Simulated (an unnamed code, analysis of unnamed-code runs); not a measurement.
# V_S (site 1) in monolayer As2S3: energy, spin and levels, part 2 of 2

Question: what does V_S (site 1) cost in monolayer As2S3, which spin state does it take, and where do its states lie against the vacuum level? Model: a cell of 30 host atoms with 1 S taken out, with vacuum above and below.

unnamed code; plane-wave PAW DFT, PBE; supercells relaxed in a periodic cell with vacuum, the primitive cell and the final single points with the Coulomb interaction cut along the normal.

So far. Step 4 (Band edges against the vacuum level): The band edges were searched for over the zone, on the density of this mesh. The valence top lies 6.01 eV and the conduction bottom 3.71 eV below the vacuum level: a gap of 2.30 eV.

## Step 5: Relaxing the neutral defect

Level of this step: plane-wave PAW DFT, PBE, fully periodic cell with vacuum; relaxation of a defect in a monolayer at fixed charge, a uniform background where charged (unnamed code).

Atoms start from random displacements, so no symmetry is imposed. The relaxation runs in a plain periodic cell, 17 Å high against 32 Å with the cut-off, with 14 Å between the perfect sheet and its image; that is cheaper, but a defect with a dipole feels the field of its images there. Several total moments are run in turn (0 without spin polarisation, the others held), because an open shell can settle in more than one spin state.

File q0.relax/input.yaml:

```yaml
crystal:
  lattice:
    - [13.91239139, 0.06381288, 0.0]
    - [-0.05122183, 11.33041268, 0.0]
    - [0.0, 0.0, 17.0]
  atoms:
    - { symbol: As, position: [-0.00028887, -0.00608032, 0.45780332] }
    - { symbol: As, position: [0.1663778, 0.49391968, 0.54219668] }
    - { symbol: As, position: [0.16637383, 0.78620722, 0.54221689] }
    - { symbol: As, position: [-0.00029284, 0.28620722, 0.45778311] }
    - { symbol: S, position: [0.07358181, 0.64007817, 0.48673438] }
    - { symbol: S, position: [0.24024848, 0.14007817, 0.51326562] }
    - { symbol: S, position: [0.2194024, 0.85612526, 0.42415879] }
    - { symbol: S, position: [0.05273573, 0.35612526, 0.57584121] }
    - { symbol: S, position: [0.21939783, 0.42401696, 0.42413072] }
    - { symbol: S, position: [0.05273117, 0.92401696, 0.57586928] }
    - { symbol: As, position: [0.33304447, -0.00608032, 0.45780332] }
    - { symbol: As, position: [0.49971113, 0.49391968, 0.54219668] }
    - { symbol: As, position: [0.49970716, 0.78620722, 0.54221689] }
    - { symbol: As, position: [0.33304049, 0.28620722, 0.45778311] }
    - { symbol: S, position: [0.40691514, 0.64007817, 0.48673438] }
    - { symbol: S, position: [0.57358181, 0.14007817, 0.51326562] }
    - { symbol: S, position: [0.55273573, 0.85612526, 0.42415879] }
    - { symbol: S, position: [0.38606906, 0.35612526, 0.57584121] }
    - { symbol: S, position: [0.3860645, 0.92401696, 0.57586928] }
    - { symbol: As, position: [0.6663778, -0.00608032, 0.45780332] }
    - { symbol: As, position: [0.83304447, 0.49391968, 0.54219668] }
    - { symbol: As, position: [0.83304049, 0.78620722, 0.54221689] }
    - { symbol: As, position: [0.66637383, 0.28620722, 0.45778311] }
    - { symbol: S, position: [0.74024848, 0.64007817, 0.48673438] }
    - { symbol: S, position: [0.90691514, 0.14007817, 0.51326562] }
    - { symbol: S, position: [0.88606906, 0.85612526, 0.42415879] }
    - { symbol: S, position: [0.7194024, 0.35612526, 0.57584121] }
    - { symbol: S, position: [0.8860645, 0.42401696, 0.42413072] }
    - { symbol: S, position: [0.71939783, 0.92401696, 0.57586928] }
basis:
  ecutwfc: 420
  xc_grid: 2
hamiltonian:
  xc: pbe
kpoints:
  mp_grid: { grid: [2, 2, 1] }
scf:
  occupations: { method: fixed }
  max_iter: 100
output:
  forces: true
relax:
  f_tol: 0.03
  max_steps: 80
  random_displacement: { amplitude: 0.08, seed: 5580 }
```

Command:

```
$ dft run input.yaml --threads 4 --pin off --max-ram 10362MiB --backend cpu --events-out ev --progress --plain --runs-dir out
```

Numbers of over 12 decimals in the logs are rounded to 6 here.

The program printed:

```text
[...]
Crystal: 29 atoms, lattice volume = 2679.819 Å³
Basis set: ecut = 420 eV, 52375 PW (Γ), exchange–correlation on 192×160×240 points (8 copies of the dense FFT grid, shifted against one another)
Bands: 170, of which v1, the nominal top of the filled ones, is band 141 counted from 1 (140 counted from 0)
Symmetry: 1 space group operations
k-points: 4
[...]
SCF iter   1: F=—  HF=-73610.368124 eV  |F-HF|=—  |Δ(HF+E_count)|=         —  Δρ=1.55e-3  dr2=1.82e-1  ethr=1.77e-3  ⟨swp⟩=5.0  Hψ=2125  notcnv=0  defer=99
[...]
SCF iter   7: F=-73610.350429 eV  HF=-73610.350429 eV  |F-HF|=1.74e-7  |Δ(HF+E_count)|=   4.07e-5  Δρ=1.62e-5  dr2=1.21e-5  ethr=7.98e-9  ⟨swp⟩=4.2  Hψ=2117  notcnv=0
SCF 1 converged in 7 iterations: F = -73610.350429 eV  dr2 = 1.21e-5
[...]
relax step   1: F+E_penalty+E_count = -73610.35042881 eV  Δ(F+E_penalty+E_count) = +0.000e0 eV  max|allowed force component| = 1.404e0 eV/Å  Δτ_max = 0.0000 Å  (7 SCF iters, dr2 threshold 2.25e-5 eV, accepted)
[...]
relax step   2: F+E_penalty+E_count = -73611.36885419 eV  Δ(F+E_penalty+E_count) = -1.018e0 eV  max|allowed force component| = 6.430e-1 eV/Å  Δτ_max = 0.1947 Å  (7 SCF iters, dr2 threshold 1.00e-4 eV, accepted)
relax step   3: F+E_penalty+E_count = -73611.71332667 eV  Δ(F+E_penalty+E_count) = -3.445e-1 eV  max|allowed force component| = 4.050e-1 eV/Å  Δτ_max = 0.1947 Å  (6 SCF iters, dr2 threshold 2.58e-5 eV, accepted)
relax step   4: F+E_penalty+E_count = -73611.87403810 eV  Δ(F+E_penalty+E_count) = -1.607e-1 eV  max|allowed force component| = 2.826e-1 eV/Å  Δτ_max = 0.1941 Å  (6 SCF iters, dr2 threshold 3.44e-5 eV, accepted)
relax step   5: F+E_penalty+E_count = -73611.97148387 eV  Δ(F+E_penalty+E_count) = -9.745e-2 eV  max|allowed force component| = 4.223e-1 eV/Å  Δτ_max = 0.1707 Å  (6 SCF iters, dr2 threshold 3.17e-5 eV, accepted)
relax step   6: F+E_penalty+E_count = -73612.02916766 eV  Δ(F+E_penalty+E_count) = -5.768e-2 eV  max|allowed force component| = 3.028e-1 eV/Å  Δτ_max = 0.2000 Å  (6 SCF iters, dr2 threshold 8.68e-5 eV, accepted)
relax step   7: F+E_penalty+E_count = -73612.06125216 eV  Δ(F+E_penalty+E_count) = -3.208e-2 eV  max|allowed force component| = 1.030e-1 eV/Å  Δτ_max = 0.0888 Å  (5 SCF iters, dr2 threshold 4.71e-5 eV, accepted)
relax step   8: F+E_penalty+E_count = -73612.07359892 eV  Δ(F+E_penalty+E_count) = -1.235e-2 eV  max|allowed force component| = 1.600e-1 eV/Å  Δτ_max = 0.1465 Å  (8 SCF iters, dr2 threshold 1.23e-6 eV, accepted)
relax step   9: F+E_penalty+E_count = -73612.08374862 eV  Δ(F+E_penalty+E_count) = -1.015e-2 eV  max|allowed force component| = 7.529e-2 eV/Å  Δτ_max = 0.0596 Å  (6 SCF iters, dr2 threshold 2.96e-6 eV, accepted)
relax step  10: F+E_penalty+E_count = -73612.07890656 eV  Δ(F+E_penalty+E_count) = +4.842e-3 eV  max|allowed force component| = 1.436e-1 eV/Å  Δτ_max = 0.0703 Å  (8 SCF iters, dr2 threshold 1.25e-6 eV, rejected (line search))
relax step  11: F+E_penalty+E_count = -73612.08727784 eV  Δ(F+E_penalty+E_count) = -3.529e-3 eV  max|allowed force component| = 3.099e-2 eV/Å  Δτ_max = 0.0352 Å  (8 SCF iters, accepted)
[...]
relax step  12: F+E_penalty+E_count = -73612.08811678 eV  Δ(F+E_penalty+E_count) = -8.389e-4 eV  max|allowed force component| = 1.679e-2 eV/Å  Δτ_max = 0.0221 Å  (7 SCF iters, accepted)
SCF converged after 7 iterations
Free energy (F): -73612.088117 eV
[...]
Internal energy: -73612.088117 eV  (E = F + TS)
E sigma→0 (E₀):  -73612.088117 eV
Fermi energy:    -3.073821 eV
[...]
--- Forces (eV/Å), atoms counted from 1 ---
  atom   1  As    -0.00006002    -0.00166488    -0.00042028
  atom   2  As     0.00361070     0.00200147     0.00241975
  atom   3  As    -0.00014425     0.00098844     0.00270629
  atom   4  As    -0.00044904     0.00422053     0.00289052
  atom   5  S     -0.00135364    -0.00050081    -0.00582860
  atom   6  S     -0.00442756     0.00232360     0.00232471
  atom   7  S      0.00052481     0.00313375    -0.00339012
  atom   8  S     -0.00283469    -0.00322413    -0.00272799
  atom   9  S      0.00254663    -0.00366386    -0.00406447
  atom  10  S      0.00103023     0.00229705    -0.00130696
  atom  11  As     0.00457029    -0.00012776    -0.00237936
  atom  12  As    -0.01521214    -0.00259140    -0.00060077
  atom  13  As    -0.00097285     0.00751404     0.00288626
  atom  14  As    -0.00100112    -0.00059897    -0.00767925
  atom  15  S     -0.00194735    -0.00851909     0.00774127
  atom  16  S     -0.00125313     0.00459812     0.00300633
  atom  17  S      0.00484121    -0.00219452     0.00240285
  atom  18  S      0.00524329     0.01018733     0.00412757
  atom  19  S     -0.00082086    -0.00222231    -0.00016075
  atom  20  As    -0.00245421    -0.00431703    -0.00185906
  atom  21  As    -0.00379537     0.00216979    -0.00182264
  atom  22  As    -0.00102165     0.00132766    -0.00128233
  atom  23  As     0.01679211    -0.00693283    -0.00471145
  atom  24  S      0.00164668    -0.00066863     0.00784333
  atom  25  S      0.00004310    -0.00132812    -0.00064225
  atom  26  S     -0.00100574     0.00003679     0.00404712
  atom  27  S     -0.00572251     0.00503896    -0.00369007
  atom  28  S      0.00266658    -0.00335847    -0.00094882
  atom  29  S      0.00095193    -0.00390879     0.00110362
  max |Σ_I F_I| component: 1.59e-5 eV/Å
--- Relaxed structure (12 steps of the walk, 11 accepted, 0 SCFs on fresh bases) ---
  F+E_penalty+E_count = -73612.08811678 eV   max|allowed force component| = 1.679e-2 eV/Å
  atoms:
    - { symbol: As, position: [-0.007204, -0.004640, 0.451880] }
    - { symbol: As, position: [0.163283, 0.493276, 0.535653] }
    - { symbol: As, position: [0.163194, 0.781805, 0.530933] }
    - { symbol: As, position: [-0.007321, 0.289403, 0.453708] }
    - { symbol: S, position: [0.072817, 0.635288, 0.473199] }
    - { symbol: S, position: [0.248134, 0.128325, 0.515061] }
    - { symbol: S, position: [0.219987, 0.856354, 0.415838] }
    - { symbol: S, position: [0.048684, 0.358035, 0.571188] }
    - { symbol: S, position: [0.223143, 0.410885, 0.423471] }
    - { symbol: S, position: [0.049618, 0.918817, 0.566999] }
    - { symbol: As, position: [0.339456, -0.017762, 0.456924] }
    - { symbol: As, position: [0.508647, 0.474947, 0.563084] }
    - { symbol: As, position: [0.517837, 0.774361, 0.535053] }
    - { symbol: As, position: [0.338960, 0.281232, 0.466652] }
    - { symbol: S, position: [0.457338, 0.609622, 0.470121] }
    - { symbol: S, position: [0.561433, 0.155186, 0.532463] }
    - { symbol: S, position: [0.563746, 0.871172, 0.422971] }
    - { symbol: S, position: [0.377077, 0.361151, 0.586102] }
    - { symbol: S, position: [0.387942, 0.891417, 0.570188] }
    - { symbol: As, position: [0.662803, 0.020977, 0.466971] }
    - { symbol: As, position: [0.834661, 0.500630, 0.542261] }
    - { symbol: As, position: [0.826768, 0.795202, 0.540461] }
    - { symbol: As, position: [0.622875, 0.330752, 0.487075] }
    - { symbol: S, position: [0.734880, 0.643539, 0.488943] }
    - { symbol: S, position: [0.904085, 0.141120, 0.511122] }
    - { symbol: S, position: [0.873127, 0.863370, 0.420619] }
    - { symbol: S, position: [0.728655, 0.363050, 0.588212] }
    - { symbol: S, position: [0.876150, 0.424738, 0.422747] }
    - { symbol: S, position: [0.717031, 0.936074, 0.580246] }
```

Elapsed: 5.4 min, on 4 threads of Arm Neoverse V1, shared host; peak memory 7.6 GiB; 21 min of CPU time.

In the next tables energies count from the displaced start, and moves from the positions in the input.

The steps of the relaxation:

```csv
step,energy less that of the first step (eV),largest force component (eV/Å)
1,0.0000,1.4043
2,-1.0184,0.6430
3,-1.3629,0.4050
4,-1.5236,0.2826
5,-1.6211,0.4223
6,-1.6787,0.3028
7,-1.7108,0.1030
8,-1.7232,0.1600
9,-1.7333,0.0753
10,-1.7285,0.1436
11,-1.7368,0.0310
12,-1.7377,0.0168
```

Relaxation step 10 was tried and not accepted.

The atoms that moved most (Å, from the sites as typed, ahead of the random displacement, the mean shift of all atoms taken out):

```
atom      dx      dy      dz  length
As23  -0.603   0.498   0.490   0.922
 S15   0.708  -0.346  -0.291   0.840
As12   0.130  -0.218   0.347   0.430
 S16  -0.165   0.166   0.318   0.395
 S19   0.033  -0.373  -0.105   0.389
As20  -0.046   0.302   0.147   0.340
As13   0.258  -0.137  -0.130   0.320
 S27   0.133   0.075   0.202   0.253
```

Final coordinates:

```xyz
29
Lattice="13.9124 0.0638 0.0000 -0.0512 11.3304 0.0000 0.0000 0.0000 17.0000" Properties=species:S:1:pos:R:3
As   -0.1000   -0.0530    7.6820
As    2.2464    5.5994    9.1061
As    2.2304    8.8686    9.0259
As   -0.1167    3.2786    7.7130
S     0.9805    7.2027    8.0444
S     3.4456    1.4698    8.7560
S     3.0167    9.7169    7.0693
S     0.6590    4.0598    9.7102
S     3.0834    4.6697    7.1990
S     0.6432   10.4137    9.6390
As    4.7235   -0.1796    7.7677
As    7.0522    5.4138    9.5724
As    7.1647    8.8069    9.0959
As    4.7013    3.2081    7.9331
S     6.3314    6.9364    7.9921
S     7.8029    1.7941    9.0519
S     7.7984    9.9067    7.1905
S     5.2275    4.1160    9.9637
S     5.3515   10.1249    9.6932
As    9.2201    0.2800    7.9385
As   11.5865    5.7256    9.2184
As   11.4616    9.0627    9.1878
As    8.6487    3.7873    8.2803
S    10.1910    7.3385    8.3120
S    12.5708    1.6566    8.6891
S    12.1031    9.8381    7.1505
S    10.1187    4.1600    9.9996
S    12.1676    4.8684    7.1867
S     9.9277   10.6519    9.8642
```

The atoms nearest to the centre after the run:

```csv
atom,distance (Å)
As23,1.793
As12,2.508
S15,2.607
As14,3.462
S16,3.562
S24,3.718
S18,3.750
S27,3.775
```

Among the atoms that came to bonding distance: As12–As23 2.62 Å (from 3.60).

All neutral relaxations:

```
moment (μB)  filling    outcome  structures computed  largest displacement from the input (Å)  added thickness (Å)     time
          0    fixed  converged                   12                                     0.92                 0.35  5.4 min
          2  smeared  converged                    7                                     0.61                 0.31    9 min
```

With the common shift of the atoms taken out, the largest displacement is 0.92 Å, and the sheet with its defect is 0.35 Å thicker than the perfect one.

## Step 6: Energies and states on the vacuum scale

Single points with the cut-off give energies without the images along the normal, and levels against the vacuum; the images in the plane remain.

The cell differs from the one that the last finished run ended in (c 17.000 → 32.000 Å).

File q0.point.pbe/input.yaml:

```yaml
crystal:
  lattice:
    - [13.91239139, 0.06381288, 0.0]
    - [-0.05122183, 11.33041268, 0.0]
    - [0.0, 0.0, 32.0]
  atoms:
    - { symbol: As, position: [-0.007204, -0.00463972, 0.47443618] }
    - { symbol: As, position: [0.16328312, 0.49327561, 0.51894079] }
[... 9 atom lines left out ...]
    - { symbol: As, position: [0.50864658, 0.47494721, 0.53351362] }
[... 1 atom line left out ...]
    - { symbol: As, position: [0.33895964, 0.28123184, 0.48228401] }
    - { symbol: S, position: [0.45733806, 0.60962172, 0.4841266] }
    - { symbol: S, position: [0.56143285, 0.15518558, 0.51724619] }
[... 6 atom lines left out ...]
    - { symbol: As, position: [0.62287469, 0.33075216, 0.49313365] }
    - { symbol: S, position: [0.73487968, 0.64353902, 0.49412583] }
[... 4 atom lines left out ...]
    - { symbol: S, position: [0.71703145, 0.93607389, 0.54263071] }
  periodic: [true, true, false]
basis:
  ecutwfc: 420
  xc_grid: 2
hamiltonian:
  xc: pbe
kpoints:
  mp_grid: { grid: [2, 2, 1] }
scf:
  occupations: { method: fixed }
  max_iter: 100
output:
  forces: true
  eigenvalues: true
  eigenstates: { localisation: true }
  populations: true
checkpoint:
  write: "../q0.point.pbe.run"
  compress: false
  write_wavefunctions: false
  write_every: 100000
```

The program printed:

```text
[...]
Crystal: 29 atoms, lattice volume = 5044.365 Å³
Basis set: ecut = 420 eV, 98537 PW (Γ), exchange–correlation on 192×160×432 points (8 copies of the dense FFT grid, shifted against one another)
Bands: 170, of which v1, the nominal top of the filled ones, is band 141 counted from 1 (140 counted from 0)
Symmetry: 1 space group operations
[...]
k-points: 4
[...]
SCF iter   1: F=—  HF=-73612.082914 eV  |F-HF|=—  |Δ(HF+E_count)|=         —  Δρ=9.88e-4  dr2=7.68e-2  ethr=1.77e-3  ⟨swp⟩=6.8  Hψ=2497  notcnv=0  defer=101
[...]
SCF iter  10: F=-73612.087870 eV  HF=-73612.087870 eV  |F-HF|=4.52e-8  |Δ(HF+E_count)|=   1.12e-7  Δρ=6.15e-7  dr2=3.51e-8  ethr=3.55e-11  ⟨swp⟩=17.8  Hψ=3802  notcnv=0
SCF 1 converged in 10 iterations: F = -73612.087870 eV  dr2 = 3.51e-8
[...]
SCF converged after 10 iterations
Free energy (F): -73612.087870 eV
[...]
Internal energy: -73612.087870 eV  (E = F + TS)
E sigma→0 (E₀):  -73612.087870 eV
Fermi energy:    -5.949552 eV
[...]
--- Forces (eV/Å), atoms counted from 1 ---
  atom   1  As     0.00008764    -0.00170435     0.00046705
  atom   2  As     0.00339000     0.00193575     0.00323143
  [... 9 atoms left out ...]
  atom  12  As    -0.01516701    -0.00307360    -0.00007427
  atom  13  As    -0.00123133     0.00750681     0.00353568
  atom  14  As    -0.00055371    -0.00054187    -0.00669887
  atom  15  S     -0.00218206    -0.00839893     0.00722488
  atom  16  S     -0.00106000     0.00438959     0.00265957
  [... 1 atom left out ...]
  atom  18  S      0.00515202     0.00992351     0.00337019
  [... 2 atoms left out ...]
  atom  21  As    -0.00434591     0.00194518    -0.00071377
  [... 1 atom left out ...]
  atom  23  As     0.01699035    -0.00684383    -0.00426313
  atom  24  S      0.00153145    -0.00063703     0.00760386
  [... 2 atoms left out ...]
  atom  27  S     -0.00561272     0.00521087    -0.00427135
  [... 2 atoms left out ...]
  max |Σ_I F_I| component: 4.95e-5 eV/Å
--- Band table (eV) ---
[...]
[... further k-points left out ...]
  ° read free of the cell's end (the report's vacuum.weakly_bound_levels)
--- Löwdin populations: 29 sites ---
  site symbol       q [e]
     0     As     14.5431
     1     As     14.5433
  [... 9 atoms left out ...]
    11     As     14.6839
    12     As     14.5367
    13     As     14.5672
    14      S      6.2170
    15      S      6.1979
  [... 1 atom left out ...]
    17      S      6.1809
  [... 2 atoms left out ...]
    20     As     14.5421
  [... 1 atom left out ...]
    22     As     14.6921
    23      S      6.2213
  [... 2 atoms left out ...]
    26      S      6.1909
  [... 2 atoms left out ...]
  spilling = 0.006278 (of n_electrons = 282.000000)
```

It took 2 min on 4 threads; peak memory 6.8 GiB.

With the cut-off the largest force on the relaxed structure is 0.019 eV/Å, so the structure stays at rest.

States next to the filling edge at the first k-point, on the run's own zero (eigenstates.tsv). The participation number counts the atoms that a state is spread over, of 29; bands count from 0.

```csv
spin,band,energy (eV),occupation,participation,largest share on,share
both,135,-6.363,2.00,13.0,S6,0.15
both,136,-6.292,2.00,12.8,S5,0.19
both,137,-6.271,2.00,12.1,S18,0.16
both,138,-6.125,2.00,16.0,S6,0.14
both,139,-6.088,2.00,17.7,S28,0.12
both,140,-5.954,2.00,11.4,S27,0.15
both,141,-3.857,0.00,16.3,As12,0.11
both,142,-3.584,0.00,21.1,As21,0.09
both,143,-3.409,0.00,14.4,As1,0.13
both,144,-3.388,0.00,23.6,As13,0.07
both,145,-3.311,0.00,15.1,As14,0.11
```

Under PBE at the first k-point of a 2×2×1 Γ-centred mesh, the highest filled state is spread over 11 of 29 atoms, and the lowest empty one, 2.10 eV above it, is spread over 16 of 29 atoms.

Löwdin populations of the atoms near the centre, and their excess over far atoms of the same element, which can also hold differences between inequivalent host sites (the log counts sites from 0):

```
atom  distance from the centre (Å)  electrons  excess
As23                          1.79     14.692   0.150
As12                          2.51     14.684   0.142
 S15                          2.61      6.217   0.016
As14                          3.46     14.567   0.026
 S16                          3.56      6.198  -0.003
 S24                          3.72      6.221   0.021
 S18                          3.75      6.181  -0.020
 S27                          3.77      6.191  -0.010
```

Formation energy from total energies, with S (S12 rings, Pnnm; not the stable S8 form) as references:

```csv
total moment (μB),formation energy (eV)
0,0.62
2,1.78
```

At the limits that the elements set: 0.38 eV (As-rich) and 0.62 eV (S-rich); other compounds of these elements are not counted.

## Step 7: What came out

- valence top of the perfect sheet below vacuum: 6.01 eV
- gap of the perfect sheet (PBE): 2.30 eV
- largest displacement, common shift taken out: 0.92 Å
- atoms nearest to the centre: As 1.79, As 2.51, S 2.61, As 3.46, S 3.56, S 3.72, S 3.75, S 3.77 Å
- formation energy, elements as references (PBE): 0.62 eV
- moment of the lowest state among those obtained: 0 μB
- levels over 0.1 eV inside the gap, on about a quarter of the atoms or fewer: 0
- further levels over 0.1 eV inside the gap, spread wider: 1

What this shows: Under PBE the neutral defect costs 0.62 eV against the perfect sheet and the elements' reference phases, lowest with the moment held at 0 μB; the state with 2 μB lies 1.16 eV higher. The two ended in unlike structures (atoms up to 1.1 Å apart), and neither moment was tried on the other's structure, so this difference is not that of the spin alone. At the first k-point no level inside the gap and clear of its edges is confined to about a quarter of the atoms or fewer. 1 more level lies inside the gap, spread over more atoms. What this leaves open: the images lie 11.3 Å apart in the plane; semilocal functionals make the gap too small and spread bound carriers; Kohn–Sham levels are not transition levels, and excitons, strong in sheets, are left out; a free-standing sheet, no substrate.

[Logs are printed without paths, hosts, clocks, repeated set-up lines and the standing remarks that a program may print on its own settings, such as how far it seeks lower states.]

[Hosts, paths, dates, database ids (printed as entryN), source tags and the programs' standing remarks are cut or masked in the printed files.]

[Maps of the electrostatic potential energy from the unnamed code leave out the sawtooth potential of an applied field or a dipole correction, so their vacuum need not be flat.]
